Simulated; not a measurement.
# Charge state +1 of Na_i (void) in CdS (F-43m)

Aim: the structure, spin and electronic states of Na_i (void) in CdS (F-43m) with charge +1. The model is a cell of 54 host atoms with 1 Na put in.

Calculated with an electronic-structure code; plane-wave PAW DFT, r2SCAN; relaxation and single points of a defect supercell at fixed charge in a uniform background.

### 1. The structure

The cell holds 55 atoms: 27 Cd, 27 S and 1 Na. Its edges and angles: a = 12.471 Å, b = 12.471 Å, c = 12.471 Å, α = 60.0°, β = 60.0°, γ = 60.0°. It derives from CdS (space group F-43m). Nearest the centre at fractional (0.083, 0.750, 0.750): Na55 at 0.00 Å, Cd17 at 2.55 Å, Cd13 at 2.55 Å, Cd5 at 2.55 Å, Cd35 at 2.55 Å, S52 at 2.94 Å, S48 at 2.94 Å, S54 at 2.94 Å. The cell carries charge +1.

As a file:

```xyz
55
Lattice="0.0000 8.8180 8.8180 8.8180 0.0000 8.8180 8.8180 8.8180 0.0000" Properties=species:S:1:pos:R:3 pbc="T T T"
Cd    0.0000    0.0000    0.0000
S     4.4090    4.4090    4.4090
Cd    2.9393    2.9393    0.0000
S     7.3484    7.3484    4.4090
Cd    5.8787    5.8787    0.0000
S    10.2877   10.2877    4.4090
Cd    2.9393    0.0000    2.9393
S     7.3484    4.4090    7.3484
Cd    5.8787    2.9393    2.9393
S    10.2877    7.3484    7.3484
Cd    8.8180    5.8787    2.9393
S    13.2270   10.2877    7.3484
Cd    5.8787    0.0000    5.8787
S    10.2877    4.4090   10.2877
Cd    8.8180    2.9393    5.8787
S    13.2270    7.3484   10.2877
Cd   11.7574    5.8787    5.8787
S    16.1664   10.2877   10.2877
Cd    0.0000    2.9393    2.9393
S     4.4090    7.3484    7.3484
Cd    2.9393    5.8787    2.9393
S     7.3484   10.2877    7.3484
Cd    5.8787    8.8180    2.9393
S    10.2877   13.2270    7.3484
Cd    2.9393    2.9393    5.8787
S     7.3484    7.3484   10.2877
Cd    5.8787    5.8787    5.8787
S    10.2877   10.2877   10.2877
Cd    8.8180    8.8180    5.8787
S    13.2270   13.2270   10.2877
Cd    5.8787    2.9393    8.8180
S    10.2877    7.3484   13.2270
Cd    8.8180    5.8787    8.8180
S    13.2270   10.2877   13.2270
Cd   11.7574    8.8180    8.8180
S    16.1664   13.2270   13.2270
Cd    0.0000    5.8787    5.8787
S     4.4090   10.2877   10.2877
Cd    2.9393    8.8180    5.8787
S     7.3484   13.2270   10.2877
Cd    5.8787   11.7574    5.8787
S    10.2877   16.1664   10.2877
Cd    2.9393    5.8787    8.8180
S     7.3484   10.2877   13.2270
Cd    5.8787    8.8180    8.8180
S    10.2877   13.2270   13.2270
Cd    8.8180   11.7574    8.8180
S    13.2270   16.1664   13.2270
Cd    5.8787    5.8787   11.7574
S    10.2877   10.2877   16.1664
Cd    8.8180    8.8180   11.7574
S    13.2270   13.2270   16.1664
Cd   11.7574   11.7574   11.7574
S    16.1664   16.1664   16.1664
Na   13.2270    7.3484    7.3484
```

The host's dielectric constants go in as inputs: 6.49 for the electrons alone, 10.34 with the ions, computed on the host (DFPT, PBEsol, on the r2SCAN cell), and a cell off the functional's own equilibrium shifts the ionic part.

The cell's shortest repeat is 12.5 Å.

### 2. Relaxing the atoms, r2SCAN

Each atom starts 0.05 Å or so off its site in a random direction: a symmetric start keeps its symmetry, and would miss off-centre moves and Jahn–Teller distortions. Forces are taken at one point at (¼, ¼, ¼). The cell holds 1 electron fewer than the neutral one, with a uniform background that keeps it neutral on the whole.

File qp1.relax/input.yaml:

```yaml
crystal:
  lattice:
    - [0.0, 2.93934313, 2.93934313]
    - [2.93934313, 0.0, 2.93934313]
    - [2.93934313, 2.93934313, 0.0]
  atoms:
    - { symbol: Cd, position: [0.0, 0.0, 0.0] }
    - { symbol: S, position: [0.75, 0.75, 0.75] }
  supercell: [3, 3, 3]
  defects: [{ interstitial: { symbol: Na, position: [0.083333, 0.75, 0.75] } }]
total_charge: 1
basis:
  ecutwfc: 500
  xc_grid: 2
hamiltonian:
  xc: r2scan
  pseudopotentials: { kind: paw, paw: { folder: soft_1 } }
kpoints:
  mp_grid: { grid: [1, 1, 1], shift: [0.25, 0.25, 0.25] }
scf:
  occupations: { method: fixed }
  max_iter: 100
output:
  forces: true
  charged_corrections: { epsilon: 6.49, static_epsilon: 10.34 }
relax:
  f_tol: 0.02
  max_steps: 80
  random_displacement: { amplitude: 0.05, seed: 4785 }
checkpoint:
  write: "../qp1.relax.run"
  compress: false
  write_wavefunctions: true
  write_every: 100000
```

The run is started by

```sh
$ dft run input.yaml --threads 4 --pin off --max-ram 15073MiB --backend cpu --events-out ev --progress --plain --runs-dir out
```

Numbers of over 12 decimals in the logs are rounded to 6 here.

The log of the run:

```text
[... repeated set-up lines and file paths are left out, and long positions are rounded to six places ...]
Engine: dft, aarch64-unknown-linux-gnu
Pseudopotentials: kind: paw
Pseudopotential: Cd, paw, valence charge 20, recommended cutoff 500 eV (meta_gga), soft_1/Cd.paw
Pseudopotential: S, paw, valence charge 6, recommended cutoff 500 eV (meta_gga), soft_1/S.paw
Pseudopotential: Na, paw, valence charge 9, recommended cutoff 500 eV (meta_gga), soft_1/Na.paw
Functional definition: r2SCAN
  parameter k0 = 0.174
  parameter k1 = 0.065
  parameter a1 = 4.9479
  exchange = r2scan_x(k0 = k0, k1 = k1, a1 = a1)
  correlation = r2scan_c
Crystal: 55 atoms, lattice volume = 1371.338 Å³
Basis set: ecut = 500 eV, 34717 PW (Γ), exchange–correlation on 192×192×192 points (8 copies of the dense FFT grid, shifted against one another)
Bands: 426, of which v1, the nominal top of the filled ones, is band 355 counted from 1 (354 counted from 0)
Symmetry: 1 space group operations
k-points: 1
Non-local potential: Cd, projectors of the file, l = 0: 3, l = 1: 2, l = 2: 2, l = 3: 1
Non-local potential: S, projectors of the file, l = 0: 2, l = 1: 2, l = 2: 1
Non-local potential: Na, projectors of the file, l = 0: 3, l = 1: 2, l = 2: 1
PAW form: soft (Blöchl's): semilocal exchange-correlation on the pseudo side does not see the compensation charge
PAW frozen core: Cd, regenerated for the run's functional (the file was generated under x = pbe(κ = 0.804, μ = 0.219515), c = pbe(β = 0.066725))
PAW frozen core: S, regenerated for the run's functional (the file was generated under x = pbe(κ = 0.804, μ = 0.219515), c = pbe(β = 0.066725))
PAW frozen core: Na, regenerated for the run's functional (the file was generated under x = pbe(κ = 0.804, μ = 0.219515), c = pbe(β = 0.066725))
PAW one-centre angular grid: Cd, 590 points (default); XC on 160 Gauss nodes
PAW one-centre angular grid: S, 302 points (default); XC on 160 Gauss nodes
PAW one-centre angular grid: Na, 302 points (default); XC on 317 of its mesh's 2451 points in the sphere
Initial density: superposition of atomic densities (chi_scale 0.1, normalization cell, long waves kept (reshape's long-wave potential 0.16 eV rms))
Initial wavefunctions: pseudopotential atomic-orbital guess
Functional: x = r2scan, c = r2scan; τ floored in thin density (d = 2e-4 eV/Å³)
iter 1 solved again at ethr=2.31e-3 eV; its pass at ethr=3.10e-3 eV (dr2=1.64e1 eV) is discarded
SCF iter   1: F=—  HF=-249238.547732 eV  |F-HF|=—  |Δ(HF+E_count)|=         —  Δρ=3.59e-2  dr2=1.65e1  dr2_τ=4.12e-1  ethr=2.31e-3  ⟨swp⟩=1.0  Hψ=1705  notcnv=0  defer=62
preconditioner: auto → Resta (q_TF=auto, 2.445 Å⁻¹)  ε∞=4.2  [insulator: Δε(μ)=1.930 eV  Ē_g=12.383 eV  n_scr=330 (ndim 8)  ℏωp=22.1 eV  f_vac=0.077  ε∞_Penn≈4.2]
SCF iter   2: F=—  HF=-249236.354569 eV  |F-HF|=—  |Δ(HF+E_count)|=    2.19e0  Δρ=1.64e-2  dr2=3.57e0  dr2_τ=3.03e-1  ethr=2.31e-3  ⟨swp⟩=3.0  Hψ=618  notcnv=0  defer=69
SCF iter   3: F=—  HF=-249236.837670 eV  |F-HF|=—  |Δ(HF+E_count)|=   4.83e-1  Δρ=5.71e-3  dr2=4.56e-1  dr2_τ=7.60e-3  ethr=5.03e-4  ⟨swp⟩=2.0  Hψ=722  notcnv=0  defer=69
SCF iter   4: F=—  HF=-249236.880661 eV  |F-HF|=—  |Δ(HF+E_count)|=   4.30e-2  Δρ=1.19e-3  dr2=2.07e-2  dr2_τ=8.93e-4  ethr=6.42e-5  ⟨swp⟩=4.0  Hψ=722  notcnv=0  defer=69
SCF iter   5: F=—  HF=-249236.888024 eV  |F-HF|=—  |Δ(HF+E_count)|=   7.36e-3  Δρ=3.51e-4  dr2=1.87e-3  dr2_τ=7.15e-5  ethr=2.91e-6  ⟨swp⟩=2.0  Hψ=613  notcnv=0  defer=69
SCF iter   6: F=—  HF=-249236.888097 eV  |F-HF|=—  |Δ(HF+E_count)|=   7.34e-5  Δρ=9.25e-5  dr2=1.01e-4  dr2_τ=4.72e-6  ethr=2.64e-7  ⟨swp⟩=2.0  Hψ=675  notcnv=0  defer=69
SCF iter   7: F=—  HF=-249236.888139 eV  |F-HF|=—  |Δ(HF+E_count)|=   4.18e-5  Δρ=3.14e-5  dr2=1.13e-5  dr2_τ=6.30e-7  ethr=1.43e-8  ⟨swp⟩=2.0  Hψ=719  notcnv=0  defer=69
SCF iter   8: F=-249236.888141 eV  HF=-249236.888141 eV  |F-HF|=2.56e-7  |Δ(HF+E_count)|=   2.15e-6  Δρ=1.15e-5  dr2=1.44e-6  dr2_τ=7.06e-8  ethr=1.41e-9  ⟨swp⟩=4.0  Hψ=1356  notcnv=0
SCF 1 converged in 8 iterations: F = -249236.888141 eV  dr2 = 1.44e-6
  greatest PAW one-centre occupation: 1.002 electrons in one spin orbital (limit 2), on the Na atom at site 54 (counted from 0), in its partial waves of l = 0
relax step   1: F+E_penalty+E_count = -249236.88814109 eV  Δ(F+E_penalty+E_count) = +0.000e0 eV  max|allowed force component| = 1.438e0 eV/Å  Δτ_max = 0.0000 Å  (8 SCF iters, dr2 threshold 1.00e-5 eV, accepted)
[... the SCF cycles and remarks between the steps are left out from here to the last step ...]
relax step   2: F+E_penalty+E_count = -249238.07403606 eV  Δ(F+E_penalty+E_count) = -1.186e0 eV  max|allowed force component| = 4.240e-1 eV/Å  Δτ_max = 0.1943 Å  (6 SCF iters, dr2 threshold 1.00e-4 eV, accepted)
relax step   3: F+E_penalty+E_count = -249238.22897831 eV  Δ(F+E_penalty+E_count) = -1.549e-1 eV  max|allowed force component| = 6.315e-2 eV/Å  Δτ_max = 0.1139 Å  (7 SCF iters, dr2 threshold 1.12e-5 eV, accepted)
relax step   4: F+E_penalty+E_count = -249238.22406752 eV  Δ(F+E_penalty+E_count) = +4.911e-3 eV  max|allowed force component| = 1.200e-1 eV/Å  Δτ_max = 0.0280 Å  (7 SCF iters, rejected (line search))
relax step   5: F+E_penalty+E_count = -249238.23268491 eV  Δ(F+E_penalty+E_count) = -3.707e-3 eV  max|allowed force component| = 2.365e-2 eV/Å  Δτ_max = 0.0140 Å  (7 SCF iters, accepted)
SCF iter   1: F=—  HF=-249238.229984 eV  |F-HF|=—  |Δ(HF+E_count)|=         —  Δρ=1.75e-4  dr2=2.89e-4  dr2_τ=7.69e-3  ethr=6.12e-7  ⟨swp⟩=5.0  Hψ=1057  notcnv=0  defer=69
SCF iter   2: F=—  HF=-249238.233788 eV  |F-HF|=—  |Δ(HF+E_count)|=   3.80e-3  Δρ=7.62e-5  dr2=3.98e-5  dr2_τ=6.27e-6  ethr=4.07e-8  ⟨swp⟩=3.0  Hψ=970  notcnv=0  defer=69
SCF iter   3: F=—  HF=-249238.233224 eV  |F-HF|=—  |Δ(HF+E_count)|=   5.64e-4  Δρ=4.20e-5  dr2=1.43e-5  dr2_τ=1.35e-6  ethr=5.61e-9  ⟨swp⟩=2.0  Hψ=686  notcnv=0  defer=62
SCF iter   4: F=—  HF=-249238.233230 eV  |F-HF|=—  |Δ(HF+E_count)|=   6.62e-6  Δρ=6.68e-6  dr2=8.11e-7  dr2_τ=3.14e-8  ethr=2.02e-9  ⟨swp⟩=2.0  Hψ=719  notcnv=0  defer=62
SCF iter   5: F=-249238.233231 eV  HF=-249238.233231 eV  |F-HF|=9.78e-9  |Δ(HF+E_count)|=   2.31e-7  Δρ=2.57e-6  dr2=8.02e-8  dr2_τ=1.66e-9  ethr=1.41e-11  ⟨swp⟩=3.0  Hψ=1689  notcnv=0
SCF 6 converged in 5 iterations: F = -249238.233231 eV  dr2 = 8.02e-8
relax step   6: F+E_penalty+E_count = -249238.23323057 eV  Δ(F+E_penalty+E_count) = -5.457e-4 eV  max|allowed force component| = 6.554e-3 eV/Å  Δτ_max = 0.0043 Å  (5 SCF iters, accepted)
NSCF: frozen V_eff on 1 k-points
the band table was solved once a step of the walk had ended and its energy, with any forces and stress, was formed, with the checks that follow a solve (1735 applications of the Hamiltonian). They found nothing against the state; [...]
iter 1 solved again at ethr=1.13e-11 eV; its pass at ethr=3.10e-3 eV (dr2=8.04e-8 eV) is discarded
SCF iter   1: F=—  HF=-249238.233231 eV  |F-HF|=—  |Δ(HF+E_count)|=         —  Δρ=2.57e-6  dr2=8.02e-8  dr2_τ=1.66e-9  ethr=1.13e-11  ⟨swp⟩=1.0  Hψ=1182  notcnv=0
SCF iter   2: F=-249238.233231 eV  HF=-249238.233231 eV  |F-HF|=1.03e-8  |Δ(HF+E_count)|=   6.29e-9  Δρ=1.51e-6  dr2=3.40e-8  dr2_τ=9.12e-10  ethr=1.13e-11  ⟨swp⟩=3.0  Hψ=1080  notcnv=0
SCF 7 converged in 2 iterations: F = -249238.233231 eV  dr2 = 3.40e-8
NSCF: frozen V_eff on 1 k-points
the band table was solved once a step of the walk had ended and its energy, with any forces and stress, was formed, with the checks that follow a solve (1196 applications of the Hamiltonian). They found nothing against the state; [...]
SCF converged after 2 iterations
Free energy (F): -249238.233231 eV
Harris-Foulkes:  -249238.233231 eV  (|F-HF|=1.03e-8)
Internal energy: -249238.233231 eV  (E = F + TS)
E sigma→0 (E₀):  -249238.233231 eV
Fermi energy:    6.404697 eV
--- Per-component energies (eV) ---
  E_band       = -14715.374146
  E_kinetic    = 14846.616649
  E_local      = -111014.414283  (includes V_loc(G=0)·N_el)
  E_nonlocal   = 4486.161132
  E_hartree    = 50384.695230
  E_xc         = -6304.664491
  E_vxc        = -8291.718885  (∫ρ·V_xc dr)
  E_paw        = -128248.772749  (= ΣΔE_a)
  E_vpaw       = -16029.962932  (= ΣTr[D̂ρ^β])
  E_aug_tail   = 0.000330  (compensation charges beyond the density's cutoff)
  E_vtau       = 518.553152  (kinetic-family band-sum trace: ∫τ·v_τ [+ j·A + Jᵃ·Aᵃ] dr)
  E_ewald      = -73369.616432
  E_core_change = -18.238617  (= ΣΔE_core)
  E_smearing   = -0.000000  (= −TS)
  E_closure    = 0.000000  (closes the sum)
  E_deformation_potential = 12.650458  (in the stress; not in F)
  Σ components = -249238.233231   (vs F -249238.233231, Δ=0.00e0)
--- Forces (eV/Å), atoms counted from 1 ---
  atom   1  Cd     0.00357385     0.00048909     0.00203244
  atom   2  S     -0.00312960     0.00021786    -0.00052187
  [... 2 atoms left out ...]
  atom   5  Cd     0.00655532     0.00036617     0.00104698
  [... 4 atoms left out ...]
  atom  10  S     -0.00052672    -0.00060597    -0.00109521
  [... 1 atom left out ...]
  atom  12  S     -0.00075033     0.00040718    -0.00241816
  atom  13  Cd     0.00561879     0.00339941     0.00079087
  [... 3 atoms left out ...]
  atom  17  Cd     0.00131759    -0.00108613    -0.00007821
  [... 17 atoms left out ...]
  atom  35  Cd     0.00190784    -0.00001938     0.00473578
  [... 12 atoms left out ...]
  atom  48  S     -0.00195402     0.00040236     0.00015125
  [... 3 atoms left out ...]
  atom  52  S     -0.00254601     0.00109578    -0.00039549
  [... 1 atom left out ...]
  atom  54  S     -0.00262881    -0.00061932    -0.00047046
  atom  55  Na     0.00108131     0.00061727     0.00236631
  max |Σ_I F_I| component: 5.63e-4 eV/Å
--- Charged-cell corrections in eV (Makov–Payne, q = +1.000 e, ε = 10.340) ---
  F (periodic)     = -249238.233231  (uncorrected; the corrections below are reported, never added to it)
  E_corr1          = +0.181020  (monopole, q²α_M/2εL)
  F Makov-Payne    = -249238.052211  (F + E_corr1; no measured alignment; for a localised charge, not one spread in a band: unchecked)
  no potential alignment in this run, which stands beside a crystal: run the host's input off dft write-host-input, and read the two finished runs by dft place-levels (neither reads a slab, a wire or a sheet, whose cell leaves a vacuum)
--- Band table (eV) ---
  k-point 0: bands = ["-97.9060", "-97.8973", "-97.8972", "-97.8966", [... 418 left out ...] "14.0382", "14.1028", "14.1034", "14.1461"]
--- Relaxed structure (6 steps of the walk, 5 accepted, 0 SCFs on fresh bases) ---
  F+E_penalty+E_count = -249238.23323057 eV   max|allowed force component| = 6.554e-3 eV/Å
  atoms:
    - { symbol: Cd, position: [0.000738, -0.001727, -0.000753] }
    - { symbol: S, position: [0.252273, 0.249045, 0.250054] }
    [... 2 atoms left out ...]
    - { symbol: Cd, position: [-0.008514, 0.025462, 0.657502] }
    [... 4 atoms left out ...]
    - { symbol: S, position: [0.247101, 0.586497, 0.587524] }
    [... 1 atom left out ...]
    - { symbol: S, position: [0.246886, 0.586366, 0.913496] }
    - { symbol: Cd, position: [-0.008782, 0.656746, 0.026411] }
    [... 3 atoms left out ...]
    - { symbol: Cd, position: [-0.008193, 0.657249, 0.658178] }
    [... 17 atoms left out ...]
    - { symbol: Cd, position: [0.359927, 0.656590, 0.657961] }
    [... 12 atoms left out ...]
    - { symbol: S, position: [0.920944, 0.586541, 0.913557] }
    [... 3 atoms left out ...]
    - { symbol: S, position: [0.920987, 0.912651, 0.587456] }
    [... 1 atom left out ...]
    - { symbol: S, position: [0.920921, 0.912453, 0.913296] }
    - { symbol: Na, position: [0.083947, 0.749449, 0.750482] }
```

Elapsed: 5.5 min, on 4 threads of Arm Neoverse V1, shared host; peak memory 4.6 GiB.

The steps of the relaxation:

| step | energy less that of the first step (eV) | largest force component (eV/Å) |
| --- | --- | --- |
| 1 | 0.0000 | 1.4384 |
| 2 | -1.1859 | 0.4240 |
| 3 | -1.3408 | 0.0632 |
| 4 | -1.3359 | 0.1200 |
| 5 | -1.3445 | 0.0237 |
| 6 | -1.3451 | 0.0066 |

Relaxation step 4 was tried and not accepted.

The atoms that moved most (Å, from the sites as typed, ahead of the random displacement, the mean shift of all atoms taken out):

| atom | dx | dy | dz | length |
| --- | --- | --- | --- | --- |
| Cd17 | -0.157 | -0.155 | -0.155 | 0.270 |
| Cd35 | -0.164 | 0.149 | 0.145 | 0.265 |
| Cd13 | 0.147 | 0.147 | -0.165 | 0.265 |
| Cd5 | 0.145 | -0.164 | 0.149 | 0.265 |
| S46 | -0.086 | -0.087 | -0.087 | 0.150 |
| S44 | 0.091 | 0.090 | -0.077 | 0.150 |
| S40 | 0.090 | -0.078 | 0.090 | 0.150 |
| S28 | -0.078 | 0.090 | 0.090 | 0.149 |

The largest force component ends at 0.0066 eV/Å, within the tolerance of 0.02 eV/Å. The energy fell by 1.35 eV, counted from the randomly displaced start.

Neighbours of Na55 at the end:

| atom | distance (Å) |
| --- | --- |
| Cd13 | 2.810 |
| Cd35 | 2.810 |
| Cd5 | 2.810 |
| Cd17 | 2.817 |
| S54 | 2.873 |
| S10 | 2.874 |
| S48 | 2.874 |
| S12 | 2.874 |
| S16 | 2.874 |
| S52 | 2.875 |

(Continued in part 2 of 2.)

[Logs are printed without paths, hosts, clocks, repeated set-up lines and the standing remarks that a program may print on its own settings, such as how far it seeks lower states.]

[Hosts, paths, dates, database ids (printed as entryN), source tags and the programs' standing remarks are cut or masked in the printed files.]

[A defect's name tells the site on which it was built; relaxed atoms can leave that site.]

[For some hosts the program warned that the k-mesh of the response run may be too coarse for force constants and the static dielectric constant; such warnings are not shown here.]
